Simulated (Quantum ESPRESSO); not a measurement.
# Titanium (P6_3/mmc): phonons by level of theory, part 2 of 4

How much do the vibrations of Titanium (P6_3/mmc) move from one level of theory to another?

Quantum ESPRESSO 7.5; DFT LDA, scalar-relativistic, plane waves, PseudoDojo norm-conserving pseudopotentials.

So far. Step 2 (A probe with smearing): No gap opens on this mesh, so smearing is kept; the start stands at -9.9 GPa. Step 4 (Ground state): The cell stands at 0.009 GPa, close enough for phonons.

## (5) Zone-centre response

At q = 0 one unit cell holds all displacements; symmetry groups them into irreducible representations that are solved one by one. With smeared occupations no response to a homogeneous field can be asked.

Input file ph.in:

```
phonons
&INPUTPH
  prefix       = 'x'
  outdir       = './tmp'
  fildyn       = 'g.dyn'
  tr2_ph       = 1.0d-18
  alpha_mix(1) = 0.4
  nmix_ph      = 8
/
0.000000000000 0.000000000000 0.000000000000
```

Command:

```sh
$ OMP_NUM_THREADS=1 mpirun -n 4 ph.x -nk 4 -in ph.in > ph.out
```

Log:

```text
[banners, grids, parts of the stress and lines that vanish by symmetry left out]
[banner, memory and clock lines left out]
Program PHONON v.7.5

     ./tmp/x.save/

     IMPORTANT: XC functional enforced from input :
     Exchange-correlation= PW
                           (   1   4   0   0   0   0   0)
     Any further DFT definition will be discarded
     Please, verify this is what you really want

     G-vector sticks info

     Reading collected, re-writing distributed wavefunctions in ./tmp/

     Number and degeneracy of irreps per q-point
       N         xq(1)         xq(2)         xq(3)   N irreps
       1   0.000000000   0.000000000   0.000000000       4
        1   2   1   2

     Calculation of q =    0.0000000   0.0000000   0.0000000

Possibly too few bands at point    5   0.00000   0.00000  -0.31639

Possibly too few bands at point   10   0.00000   0.07217  -0.31639

     phonons

     bravais-lattice index     =            4
     lattice parameter (alat)  =       5.4160  a.u.
     unit-cell volume          =     217.4257 (a.u.)^3
     number of atoms/cell      =            2
     number of atomic types    =            1
     kinetic-energy cut-off    =      84.0000  Ry
     charge density cut-off    =     336.0000  Ry
     convergence threshold     =      1.0E-18
     beta                      =       0.4000
     number of iterations used =            8
     Exchange-correlation= PW
                           (   1   4   0   0   0   0   0)

     celldm(1)=    5.41597  celldm(2)=    0.00000  celldm(3)=    1.58034
     celldm(4)=    0.00000  celldm(5)=    0.00000  celldm(6)=    0.00000

     crystal axes: (cart. coord. in units of alat)
               a(1) = (  1.0000  0.0000  0.0000 )
               a(2) = ( -0.5000  0.8660  0.0000 )
               a(3) = (  0.0000  0.0000  1.5803 )

     reciprocal axes: (cart. coord. in units 2 pi/alat)
               b(1) = (  1.0000  0.5774 -0.0000 )
               b(2) = (  0.0000  1.1547  0.0000 )
               b(3) = (  0.0000 -0.0000  0.6328 )

     Atoms inside the unit cell:

     Cartesian axes

     site n.  atom      mass           positions (alat units)
        1  Ti     47.8670   tau(    1) = (   -0.00000    0.57735    0.39509  )
        2  Ti     47.8670   tau(    2) = (    0.50000    0.28868    1.18526  )

     Computing dynamical matrix for
                    q = (   0.0000000   0.0000000   0.0000000 )

     25 Sym.Ops. (with q -> -q+G )

     G cutoff =  249.6504  (  22585 G-vectors)     FFT grid: ( 32, 32, 50)

     number of k points=   150  Marzari-Vanderbilt smearing, width (Ry)=  0.0200

     PseudoPot. # 1 for Ti read from file:
     ./pseudo/Ti.upf
     Pseudo is Norm-conserving + core correction, Zval = 12.0
     Using radial grid of 1568 points,  6 beta functions with:
                l(1) =   0
                l(2) =   0
                l(3) =   1
                l(4) =   1
                l(5) =   2
                l(6) =   2

     Mode symmetry, D_6h(6/mmm) point group:

     Atomic displacements:
     There are    4 irreducible representations

     Representation     1      1 modes -  To be done

     Representation     2      2 modes -  To be done

     Representation     3      1 modes -  To be done

     Representation     4      2 modes -  To be done

     Alpha used in Ewald sum =   2.8000

     Representation #   1 mode #   1

     Self-consistent Calculation
      iter #   1   av.it.:   9.7
      thresh= 1.000E-02 alpha_mix =  0.400 |ddv_scf|^2 =  5.084E-04
      iter #   2   av.it.:  11.7
      thresh= 2.255E-03 alpha_mix =  0.400 |ddv_scf|^2 =  8.305E-05
      iter #   3   av.it.:  11.0
      thresh= 9.113E-04 alpha_mix =  0.400 |ddv_scf|^2 =  1.465E-07
      iter #   4   av.it.:  13.2
      thresh= 3.827E-05 alpha_mix =  0.400 |ddv_scf|^2 =  3.906E-09
      iter #   5   av.it.:  12.9
      thresh= 6.250E-06 alpha_mix =  0.400 |ddv_scf|^2 =  3.486E-10
      iter #   6   av.it.:  13.6
      thresh= 1.867E-06 alpha_mix =  0.400 |ddv_scf|^2 =  3.214E-12
      iter #   7   av.it.:  13.2
      thresh= 1.793E-07 alpha_mix =  0.400 |ddv_scf|^2 =  5.828E-15
      iter #   8   av.it.:  13.2
      thresh= 7.634E-09 alpha_mix =  0.400 |ddv_scf|^2 =  1.390E-15
      iter #   9   av.it.:  13.2
      thresh= 3.728E-09 alpha_mix =  0.400 |ddv_scf|^2 =  6.361E-19

     End of self-consistent calculation

     Convergence has been achieved

     Representation #   2 modes #   2   3

     Self-consistent Calculation
      iter #   1   av.it.:   8.9
      thresh= 1.000E-02 alpha_mix =  0.400 |ddv_scf|^2 =  5.401E-06
      iter #   2   av.it.:  13.2
      thresh= 2.324E-04 alpha_mix =  0.400 |ddv_scf|^2 =  3.764E-07
      iter #   3   av.it.:  13.5
      thresh= 6.135E-05 alpha_mix =  0.400 |ddv_scf|^2 =  4.463E-09
      iter #   4   av.it.:  15.0
      thresh= 6.681E-06 alpha_mix =  0.400 |ddv_scf|^2 =  5.087E-11
      iter #   5   av.it.:  14.3
      thresh= 7.132E-07 alpha_mix =  0.400 |ddv_scf|^2 =  6.230E-12
[...]
End of self-consistent calculation

     Convergence has been achieved

     Representation #   3 mode #   4

     Self-consistent Calculation
[...]
End of self-consistent calculation

     Convergence has been achieved

     Representation #   4 modes #   5   6

     Self-consistent Calculation
[...]
iter #   3   av.it.:  13.2
      thresh= 5.814E-05 alpha_mix =  0.400 |ddv_scf|^2 =  5.173E-09
      iter #   4   av.it.:  14.7
      thresh= 7.192E-06 alpha_mix =  0.400 |ddv_scf|^2 =  3.424E-11
      iter #   5   av.it.:  15.0
      thresh= 5.852E-07 alpha_mix =  0.400 |ddv_scf|^2 =  4.336E-12
      iter #   6   av.it.:  14.4
      thresh= 2.082E-07 alpha_mix =  0.400 |ddv_scf|^2 =  5.284E-13
      iter #   7   av.it.:  14.6
      thresh= 7.269E-08 alpha_mix =  0.400 |ddv_scf|^2 =  3.635E-15
      iter #   8   av.it.:  15.5
      thresh= 6.029E-09 alpha_mix =  0.400 |ddv_scf|^2 =  9.822E-18
      iter #   9   av.it.:  15.4
      thresh= 3.134E-10 alpha_mix =  0.400 |ddv_scf|^2 =  9.079E-19

     End of self-consistent calculation

     Convergence has been achieved

     Number of q in the star =    1
     List of q in the star:
          1   0.000000000   0.000000000   0.000000000

     Diagonalizing the dynamical matrix

     q = (    0.000000000   0.000000000   0.000000000 )

 **************************************************************************
     freq (    1) =       0.052874 [THz] =       1.763671 [cm-1]
     freq (    2) =       0.052874 [THz] =       1.763671 [cm-1]
     freq (    3) =       0.056760 [THz] =       1.893304 [cm-1]
     freq (    4) =       3.455344 [THz] =     115.257855 [cm-1]
     freq (    5) =       3.455344 [THz] =     115.257855 [cm-1]
     freq (    6) =       6.305533 [THz] =     210.329952 [cm-1]
 **************************************************************************

     Mode symmetry, D_6h(6/mmm) point group:

     freq (   1-   2) =          1.8  [cm-1]   --> E_1u            I
     freq (   3-   3) =          1.9  [cm-1]   --> A_2u            I
     freq (   4-   5) =        115.3  [cm-1]   --> E_2g            R
     freq (   6-   6) =        210.3  [cm-1]   --> B_1g
```

It took 13 min on 4 MPI ranks of Intel Xeon at 2.50GHz (Skylake/Cascade Lake), shared host.

Numbers from this step:

```yaml
largest_acoustic_frequency_at_the_zone_centre_before_the_sum_rule: 1.89 cm⁻¹
highest_optical_zone_centre_mode_no_lo_to_term: 210.3 cm⁻¹
lowest_optical_zone_centre_mode: 115.3 cm⁻¹
```

The acoustic modes at Γ come out as far as 1.9 cm⁻¹ from zero, where they should vanish, a small numerical error.

## (6) Zone-centre analysis

A rigid shift of the crystal must cost nothing, but grids and finite bases break this; the acoustic sum rule is imposed before the matrix is diagonalised again.

Input file dynmat.in:

```
&INPUT
  fildyn = 'g.dyn'
  asr    = 'crystal'
  fileig = 'dynmat.eig'
/
```

Command:

```sh
$ dynmat.x -in dynmat.in > dynmat.out
```

Log:

```text
[banner, memory and clock lines left out]
Program DYNMAT v.7.5

     Reading Dynamical Matrix from file g.dyn
     ...Force constants read
     ...epsilon and Z* not read (not found on file)
     Acoustic Sum Rule: || Z*(ASR) - Z*(orig)|| =    0.000000E+00
     Acoustic Sum Rule: ||dyn(ASR) - dyn(orig)||=    2.055031E-05
     A direction for q was not specified:TO-LO splitting will be absent

     Polarizability (A^3 units)
     multiply by 1.000000 for Clausius-Mossotti correction
         0.000000    0.000000    0.000000
         0.000000    0.000000    0.000000
         0.000000    0.000000    0.000000

     IR activities are in (D/A)^2/amu units

# mode   [cm-1]    [THz]      IR
    1     -0.00   -0.0000    0.0000
    2      0.00    0.0000    0.0000
    3      0.00    0.0000    0.0000
    4    115.26    3.4553    0.0000
    5    115.26    3.4553    0.0000
    6    210.33    6.3055    0.0000
```

It took 1 s on 1 thread.

Unit eigenvectors of the mass-weighted matrix after the sum rule; no LO-TO term. Modes at Γ:

| mode | frequency (cm⁻¹) | symmetry |
| --- | --- | --- |
| 1 | 0.0 | acoustic |
| 2 | 0.0 | acoustic |
| 3 | 0.0 | acoustic |
| 4 | 115.3 | E2g |
| 5 | 115.3 | E2g |
| 6 | 210.3 | B1g |

Displacements in mode 5 (115.3 cm⁻¹), the largest set to 1:
```
Ti1  0.00  1.00  0.00
Ti2  0.00 -1.00  0.00
```

Displacements in mode 6 (210.3 cm⁻¹), the largest set to 1:
```
Ti1  0.00  0.00  1.00
Ti2  0.00  0.00 -1.00
```

The rule moves no optical mode by more than 0.1 cm⁻¹.

## (7) Relaxing the cell and atoms, PBE, PseudoDojo NC

Each level has its own equilibrium cell, and frequencies belong to that cell.

The potential files change with the level, under the same file names as before.

This step: DFT PBE, scalar-relativistic, plane waves, PseudoDojo norm-conserving pseudopotentials (Quantum ESPRESSO 7.5).

Input file relax.in:

```
&CONTROL
  calculation   = 'vc-relax'
  prefix        = 'x'
  outdir        = './tmp'
  pseudo_dir    = './pseudo'
  tprnfor       = .true.
  tstress       = .true.
  forc_conv_thr = 2.0d-05
  etot_conv_thr = 1.0d-07
  nstep         = 40
/
&SYSTEM
  ibrav       = 4
  celldm(1)   = 5.41597162
  celldm(3)   = 1.58034243
  nat         = 2
  ntyp        = 1
  ecutwfc     = 101
  occupations = 'smearing'
  smearing    = 'mv'
  degauss     = 0.02
/
&ELECTRONS
  conv_thr         = 1.0d-11
  mixing_beta      = 0.7
  electron_maxstep = 100
/
&IONS
/
&CELL
  press_conv_thr = 0.2
/
ATOMIC_SPECIES
 Ti     47.8670  Ti.upf
ATOMIC_POSITIONS crystal
 Ti     0.333333333   0.666666667   0.250000000
 Ti     0.666666667   0.333333333   0.750000000
K_POINTS automatic
 15 15 8 0 0 0
```

Command:

```sh
$ OMP_NUM_THREADS=1 mpirun -n 4 pw.x -nk 4 -in relax.in > relax.out
```

Log:

```text
[banners, grids, parts of the stress and lines that vanish by symmetry left out]
[banner, memory and clock lines left out]
Program PWSCF v.7.5

[...]
kinetic-energy cutoff     =     101.0000  Ry
     charge density cutoff     =     404.0000  Ry
     scf convergence threshold =      1.0E-11
[...]
energy convergence thresh.=      1.0E-07
     force convergence thresh. =      2.0E-05
     press convergence thresh. =      2.0E-01
     Exchange-correlation= PBE
                           (   1   4   3   4   0   0   0)
[...]
24 Sym. Ops., with inversion, found (12 have fractional translation)
[...]
number of k points=   135  Marzari-Vanderbilt smearing, width (Ry)=  0.0200
[...]
End of self-consistent calculation
[...]
the Fermi energy is    14.6275 ev
!    total energy              =    -237.41570883 Ry
[...]
24 Sym. Ops., with inversion, found (12 have fractional translation)
[...]
number of k points=   135  Marzari-Vanderbilt smearing, width (Ry)=  0.0200
[...]
c_bands:  1 eigenvalues not converged
     c_bands:  1 eigenvalues not converged
     c_bands:  1 eigenvalues not converged
     c_bands:  2 eigenvalues not converged
[...]
c_bands:  2 eigenvalues not converged
     c_bands:  1 eigenvalues not converged
[...]
End of self-consistent calculation
[...]
the Fermi energy is    13.3644 ev
!    total energy              =    -237.42124220 Ry
[...]
convergence has been achieved in  18 iterations
[...]
atom    1 type  1   force =     0.00000000    0.00000000   -0.00000000
     atom    2 type  1   force =    -0.00000000   -0.00000000    0.00000000
     Total force =     0.000000     Total SCF correction =     0.000000
[...]
total   stress  (Ry/bohr**3)                   (kbar)     P=       -0.03
[...]
XML data file, charge density, pseudopotentials, collected wavefunctions
```

Wall time 12 min (4 MPI ranks).

Relaxation path:

| step | energy less that of the first step (eV) | largest force (eV/Å) | pressure (GPa) | volume (Å³) |
| --- | --- | --- | --- | --- |
| 1 | 0.0000 | 0.0000 | 9.89 | 32.22 |
| 2 | -0.0661 | 0.0000 | 3.18 | 33.87 |
| 3 | -0.0751 | 0.0000 | 0.28 | 34.71 |
| 4 | -0.0752 | 0.0000 | 0.01 | 34.80 |
| 5 | -0.0752 | 0.0000 | 0.00 | 34.80 |
| 6 | -0.0752 | 0.0000 | -0.01 | 34.80 |
| 7 | -0.0752 | 0.0000 | 0.00 | 34.80 |
| 8 | -0.0753 | 0.0000 | 0.00 | 34.80 |

| conventional cell, symmetrised | before | after | change |
| --- | --- | --- | --- |
| a (Å) | 2.866 | 2.941 | +2.6 % |
| b (Å) | 2.866 | 2.941 | +2.6 % |
| c (Å) | 4.529 | 4.647 | +2.6 % |
| volume (Å³/atom) | 16.11 | 17.40 | +8.0 % |

The relaxed structure:

```
Ti
1.0
     2.94071    0.00000    0.00000
    -1.47036    2.54673    0.00000
     0.00000    0.00000    4.64684
Ti
2
Direct
  0.33333 0.66667 0.25000
  0.66667 0.33333 0.75000
```

This step gave:

```
volume per atom : 17.40 Å³
pressure        : -0.003000 GPa
```

The volume changes by +8.0 % from the cell with which this run began.

## (8) Self-consistent run for the response, PBE, PseudoDojo NC

Input file scf.in:

```
&CONTROL
  calculation = 'scf'
  prefix      = 'x'
  outdir      = './tmp'
  pseudo_dir  = './pseudo'
  tprnfor     = .true.
  tstress     = .true.
/
&SYSTEM
  ibrav       = 4
  celldm(1)   = 5.55714533
  celldm(3)   = 1.58017235
  nat         = 2
  ntyp        = 1
  ecutwfc     = 84.0
  occupations = 'smearing'
  smearing    = 'mv'
  degauss     = 0.02
/
&ELECTRONS
  conv_thr         = 1.0d-12
  mixing_beta      = 0.7
  electron_maxstep = 100
/
ATOMIC_SPECIES
 Ti     47.8670  Ti.upf
ATOMIC_POSITIONS crystal
 Ti     0.333333333   0.666666667   0.250000000
 Ti     0.666666667   0.333333333   0.750000000
K_POINTS automatic
 16 16 8 0 0 0
```

Command:

```sh
$ OMP_NUM_THREADS=1 mpirun -n 4 pw.x -nk 4 -in scf.in > scf.out
```

Log:

```text
[banners, grids, parts of the stress and lines that vanish by symmetry left out]
[banner, memory and clock lines left out]
Program PWSCF v.7.5

[...]
kinetic-energy cutoff     =      84.0000  Ry
     charge density cutoff     =     336.0000  Ry
     scf convergence threshold =      1.0E-12
[...]
Exchange-correlation= PBE
                           (   1   4   3   4   0   0   0)
[...]
24 Sym. Ops., with inversion, found (12 have fractional translation)
[...]
number of k points=   150  Marzari-Vanderbilt smearing, width (Ry)=  0.0200
[...]
End of self-consistent calculation
[...]
the Fermi energy is    13.3645 ev
!    total energy              =    -237.42120690 Ry
[...]
convergence has been achieved in  12 iterations
[...]
atom    1 type  1   force =    -0.00000000    0.00000000    0.00000000
     atom    2 type  1   force =     0.00000000   -0.00000000    0.00000000
     Total force =     0.000000     Total SCF correction =     0.000000
[...]
total   stress  (Ry/bohr**3)                   (kbar)     P=       -0.09
[...]
XML data file, charge density, pseudopotentials, collected wavefunctions
```

Wall time 2.4 min (4 MPI ranks).

Numbers from this step:

- pressure: -0.009333 GPa

## (9) Zone-centre response, PBE, PseudoDojo NC

It starts from a fresh copy of the ground state of step 8.

ph.in is that of step 5.

Command:

```sh
$ OMP_NUM_THREADS=1 mpirun -n 4 ph.x -nk 4 -in ph.in > ph.out
```

Log:

```text
[banners, grids, parts of the stress and lines that vanish by symmetry left out]
[banner, memory and clock lines left out]
Program PHONON v.7.5

[...]
Exchange-correlation= PBE
                           (   1   4   3   4   0   0   0)
[...]
kinetic-energy cut-off    =      84.0000  Ry
     charge density cut-off    =     336.0000  Ry
     convergence threshold     =      1.0E-18
[...]
Exchange-correlation= PBE
                           (   1   4   3   4   0   0   0)
[...]
q = (   0.0000000   0.0000000   0.0000000 )
     25 Sym.Ops. (with q -> -q+G )
     G cutoff =  262.8349  (  24375 G-vectors)     FFT grid: ( 36, 36, 54)
     number of k points=   150  Marzari-Vanderbilt smearing, width (Ry)=  0.0200
[...]
Mode symmetry, D_6h(6/mmm) point group:
[...]
Representation #   1 mode #   1
[...]
End of self-consistent calculation
     Convergence has been achieved
     Representation #   2 modes #   2   3
[...]
End of self-consistent calculation
     Convergence has been achieved
     Representation #   3 mode #   4
[...]
End of self-consistent calculation
     Convergence has been achieved
     Representation #   4 modes #   5   6
[...]
End of self-consistent calculation
     Convergence has been achieved
[...]
q = (    0.000000000   0.000000000   0.000000000 )
[...]
freq (    1) =      -0.071583 [THz] =      -2.387754 [cm-1]
     freq (    2) =      -0.042099 [THz] =      -1.404273 [cm-1]
     freq (    3) =      -0.042099 [THz] =      -1.404273 [cm-1]
     freq (    4) =       3.963142 [THz] =     132.196179 [cm-1]
     freq (    5) =       3.963142 [THz] =     132.196179 [cm-1]
     freq (    6) =       5.528745 [THz] =     184.419095 [cm-1]
[...]
Mode symmetry, D_6h(6/mmm) point group:
     freq (   1-   1) =         -2.4  [cm-1]   --> A_2u            I
     freq (   2-   3) =         -1.4  [cm-1]   --> E_1u            I
     freq (   4-   5) =        132.2  [cm-1]   --> E_2g            R
     freq (   6-   6) =        184.4  [cm-1]   --> B_1g
```

Run time: 23 min. Hardware: 4 MPI ranks.

Numbers from this step:

| Quantity | Value |
| --- | --- |
| largest acoustic frequency at the zone centre before the sum rule | -2.39 cm⁻¹ |
| highest optical zone-centre mode (no LO-TO term) | 184.4 cm⁻¹ |
| lowest optical zone-centre mode | 132.2 cm⁻¹ |

The acoustic modes at Γ come out as far as 2.4 cm⁻¹ from zero, where they should vanish, a small numerical error.

## (10) Modes with the sum rule, PBE, PseudoDojo NC

dynmat.in is that of step 6.

Command:

```sh
$ dynmat.x -in dynmat.in > dynmat.out
```

Log:

```text
[banner, memory and clock lines left out]
Program DYNMAT v.7.5

     Reading Dynamical Matrix from file g.dyn
     ...Force constants read
     ...epsilon and Z* not read (not found on file)
     Acoustic Sum Rule: || Z*(ASR) - Z*(orig)|| =    0.000000E+00
     Acoustic Sum Rule: ||dyn(ASR) - dyn(orig)||=    2.300175E-05
     A direction for q was not specified:TO-LO splitting will be absent

     Polarizability (A^3 units)
     multiply by 1.000000 for Clausius-Mossotti correction
         0.000000    0.000000    0.000000
         0.000000    0.000000    0.000000
         0.000000    0.000000    0.000000

     IR activities are in (D/A)^2/amu units

# mode   [cm-1]    [THz]      IR
    1     -0.00   -0.0000    0.0000
    2      0.00    0.0000    0.0000
    3      0.00    0.0000    0.0000
    4    132.20    3.9631    0.0000
    5    132.20    3.9631    0.0000
    6    184.42    5.5287    0.0000
```

The job ended after 0.81 s (1 thread).

Unit eigenvectors of the mass-weighted matrix after the sum rule; no LO-TO term. Modes at Γ:

| mode | frequency (cm⁻¹) | symmetry |
| --- | --- | --- |
| 1 | 0.0 | acoustic |
| 2 | 0.0 | acoustic |
| 3 | 0.0 | acoustic |
| 4 | 132.2 | E2g |
| 5 | 132.2 | E2g |
| 6 | 184.4 | B1g |

Displacements in mode 5 (132.2 cm⁻¹), the largest set to 1:
```
Ti1  0.00  1.00  0.00
Ti2  0.00 -1.00  0.00
```

Displacements in mode 6 (184.4 cm⁻¹), the largest set to 1:
```
Ti1  0.00  0.00  1.00
Ti2  0.00  0.00 -1.00
```

With PBE and PseudoDojo NC the highest optical mode lies at 184 cm⁻¹, -12.3 % from the first level, in a cell 8.0 % larger.

(Part 2 of 4 ends here.)

[Host names and launcher messages were left out of these logs when they were recorded.]

[Logs are printed without paths, hosts, clocks, repeated set-up lines and the standing remarks that a program may print on its own settings, such as how far it seeks lower states.]

[Hosts, paths, dates, database ids (printed as entryN), source tags and the programs' standing remarks are cut or masked in the printed files.]
